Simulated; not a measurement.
# LuH2 (Fm-3m): cost and accuracy of phonon frequencies, part 3 of 3

Wanted: the same phonon run on LuH2 (Fm-3m) at several levels of theory.

DFT PBEsol, scalar-relativistic, plane waves, PAW; PAW set soft_1 (the session's first sound run).

So far, highest optical mode at the zone centre (no LO-TO term) (cm⁻¹): step 4 (phonons at this level, cutoff 420 eV, level PBEsol, PAW …) 1207; step 6 (LDA, PAW; PAW set soft_1, cell volume -2.9 %) 1233.

### 7. Relaxation at the next level, cutoff 500 eV, level r2SCAN, PAW; PAW set soft 1 (continued)

Level of this step: DFT r2SCAN, scalar-relativistic, plane waves, PAW; PAW set soft_1.

Relaxation path:

| step | energy less that of the first step (eV) | largest force component (eV/Å) | pressure (GPa) | volume (Å³) |
| --- | --- | --- | --- | --- |
| 1 | 0.0000 | 0.0000 | 2.17 | 30.46 |
| 2 | 0.0114 | 0.0000 | -3.66 | 32.41 |
| 3 | -0.0042 | 0.0000 | -0.12 | 31.16 |
| 4 | -0.0042 | 0.0000 | 0.00 | 31.12 |
| 5* | -0.0044 | 0.0000 | 0.00 | 31.12 |

Relaxation steps marked * repeat the geometry before them on a plane-wave basis chosen anew for their cell, so energy and pressure can jump there. Relaxation step 2 was tried and not accepted.

The run keeps the 48 symmetry operations that it works with, so distortions that break them were not tested.

```csv
"conventional cell, symmetrised",before,after,change
a (Å),4.958,4.993,+0.7 %
b (Å),4.958,4.993,+0.7 %
c (Å),4.958,4.993,+0.7 %
volume (Å³/atom),10.15,10.37,+2.2 %
```

Final coordinates:

```xyz
3
Lattice="0.0000 2.4965 2.4965 2.4965 0.0000 2.4965 2.4965 2.4965 0.0000" Properties=species:S:1:pos:R:3 pbc="T T T"
Lu    0.0000    0.0000    0.0000
H     1.2483    1.2483    1.2483
H     3.7448    3.7448    3.7448
```

Numbers from this step:

```yaml
pressure: 0.002232 GPa
volume_per_atom: 10.37 Å³
```

The volume is 10.37 Å³/atom, +2.2 % against the base level.

The cell grew by 2.2 % in volume.

### 8. Phonons at this level, cutoff 500 eV, level r2SCAN, PAW; PAW set soft 1

Phonons at this level's own cell.

Contents of input.yaml:

```yaml
crystal:
  lattice:
    - [0.0, 2.4965207913, 2.4965207913]
    - [2.4965207913, 0.0, 2.4965207913]
    - [2.4965207913, 2.4965207913, 0.0]
  atoms:
    - { symbol: Lu, position: [0.0, 0.0, 0.0] }
    - { symbol: H, position: [0.25, 0.25, 0.25] }
    - { symbol: H, position: [0.75, 0.75, 0.75] }
kpoints:
  mp_grid: { grid: [16, 16, 16] }
hamiltonian:
  xc: r2scan
  pseudopotentials: { kind: paw, paw: { folder: soft_1 } }
scf:
  occupations: { method: methfessel_paxton, width: 0.2 }
output:
  eigenvalues: true
phonons:
  method: dfpt
```

The run is started by

```
dft run input.yaml --threads 4 --pin off --max-ram 16384MiB --backend cpu --events-out ev --progress --plain --runs-dir out
```

Numbers of over 12 decimals in the logs are rounded to 6 here.

Output:

```text
[...]
Crystal: 3 atoms, lattice volume = 31.120 Å³
Basis set: ecut = 500 eV, 749 PW (Γ), exchange–correlation on 135×135×135 points (125 copies of the dense FFT grid, shifted against one another)
Bands: 18, of which v1, the nominal top of the filled ones, is band 14 counted from 1 (13 counted from 0)
Symmetry: 48 space group operations
k-points: 621 of 4096 (irreducible under 4 space group operations, time reversal used)
[...]
k-point 2: bands = [... 10 lower, 8.6787, 8.6910, 11.6112, 15.4720, 15.4720, 16.8871, 18.0508, 18.0508]
  k-point 620: bands = [... 10 lower, 8.6526, 8.9179, 8.9179, 12.5082, 15.7666, 20.1069, 20.6011, 20.6011]
[...]
ASR residual: 7.391e-5 → 0.000e0 eV/Å²; symmetrization residual: 3.166e-8 eV/Å²
  ASR residual per site (eV/Å²): 7.39e-5 4.95e-5 4.95e-5
  Γ frequencies (cm⁻¹): 0.00 0.00 0.00 977.14 977.14 977.14 1224.50 1224.50 1224.50
[...]
[key lines of the parts left out:]
SCF converged after 13 iterations
Free energy (F): -14778.461841 eV
Fermi energy:    13.709660 eV
```

Run time: 2.4 min. Hardware: 4 threads of Arm Neoverse V1, shared host; peak memory 1.7 GiB.

Patterns of degenerate modes are one choice out of their space. The modes at Γ (shares of kinetic energy by element, %):

```
mode  frequency (cm⁻¹)  symmetry  Lu %  H %
   1               0.0  acoustic    99    1
   2               0.0  acoustic    99    1
   3               0.0  acoustic    99    1
   4             977.1       T1u     1   99
   5             977.1       T1u     1   99
   6             977.1       T1u     1   99
   7            1224.5       T2g     0  100
   8            1224.5       T2g     0  100
   9            1224.5       T2g     0  100
```

The highest optical mode at the zone centre (no LO-TO term) is 1224.5 cm⁻¹, +17.8 cm⁻¹ against the base run, at a volume +2.2 % from the base. Acoustic zeros apart, the lowest mode solved is real, 977 cm⁻¹.

### 9. Comparing the runs

Times are for 4 threads of Arm Neoverse V1, shared host. The runs compared:

```
no.                        level  highest optical mode at the zone centre (no LO-TO term) (cm⁻¹)  volume per atom (Å³)  lowest optical zone-centre mode (cm⁻¹)     time  memory (GiB)
  1  PBEsol, PAW; PAW set soft_1                                                            1207                 10.15                                   996.9     19 s          0.81
  2     LDA, PAW; PAW set soft_1                                                            1233                 9.861                                    1024     19 s          0.79
  3  r2SCAN, PAW; PAW set soft_1                                                            1224                 10.37                                   977.1  2.4 min           1.7
```

### 10. The ladder

All rungs together, with their cost.

Cost is the CPU time of the rung's last relaxation and its phonon run. Ladder, by row:

```
                      level  volume (Å³/atom)  gap on mesh (eV)  highest optical mode at Γ (cm⁻¹)  lowest solved mode, acoustic zeros apart (cm⁻¹)  highest frequency (cm⁻¹)  zero-point energy (eV/cell)  mean ε∞  core-minutes
PBEsol, PAW; PAW set soft_1             10.15                 0                              1207                                            996.9                         –                            –        –           1.7
   LDA, PAW; PAW set soft_1             9.861                 0                              1233                                             1024                         –                            –        –           1.8
r2SCAN, PAW; PAW set soft_1             10.37                 0                              1224                                            977.1                         –                            –        –          10.9
```

### 11. Summary of results

- highest optical mode at the zone centre (no LO-TO term), PBEsol, PAW; PAW set soft_1: 1207 cm⁻¹
- highest optical mode at the zone centre (no LO-TO term), LDA, PAW; PAW set soft_1: 1233 cm⁻¹
- highest optical mode at the zone centre (no LO-TO term), r2SCAN, PAW; PAW set soft_1: 1224 cm⁻¹

What this shows: By the CPU time of the phonon run, the cheapest rung within 2 % of the dearest one (r2SCAN, PAW; PAW set soft_1, 1224 cm⁻¹) in this frequency is LDA, PAW; PAW set soft_1 (1233 cm⁻¹). Cost alone does not say which rung is right; that takes a measurement or a higher method. Across the rungs the highest optical mode at the zone centre (no LO-TO term) spans 1207 cm⁻¹ (PBEsol, PAW; PAW set soft_1) to 1233 cm⁻¹ (LDA, PAW; PAW set soft_1), a spread of 2.2 % of the base value, while the cell spans 9.86 (LDA, PAW; PAW set soft_1) to 10.37 Å³/atom (r2SCAN, PAW; PAW set soft_1). The phonon runs cost from 71 s (LDA, PAW; PAW set soft_1) to 9.5 min (r2SCAN, PAW; PAW set soft_1) of CPU time. The lowest optical mode at Γ spans 977 cm⁻¹ (r2SCAN, PAW; PAW set soft_1) to 1024 cm⁻¹ (LDA, PAW; PAW set soft_1). With no gap, or one that is small against the smearing, the frequencies hang on the k mesh and the smearing, most of all near Kohn anomalies. The phonon runs are without spin polarisation, although the cell has an odd electron count. Spin-orbit coupling is left out, which can matter for the heavy elements here. The PAW files were made for PBE and serve the other functionals too. These are harmonic frequencies at zero temperature: anharmonic shifts, linewidths and thermal expansion are left out.

[Logs are printed without paths, hosts, clocks, repeated set-up lines and the standing remarks that a program may print on its own settings, such as how far it seeks lower states.]

[Hosts, paths, dates, database ids (printed as entryN), source tags and the programs' standing remarks are cut or masked in the printed files.]
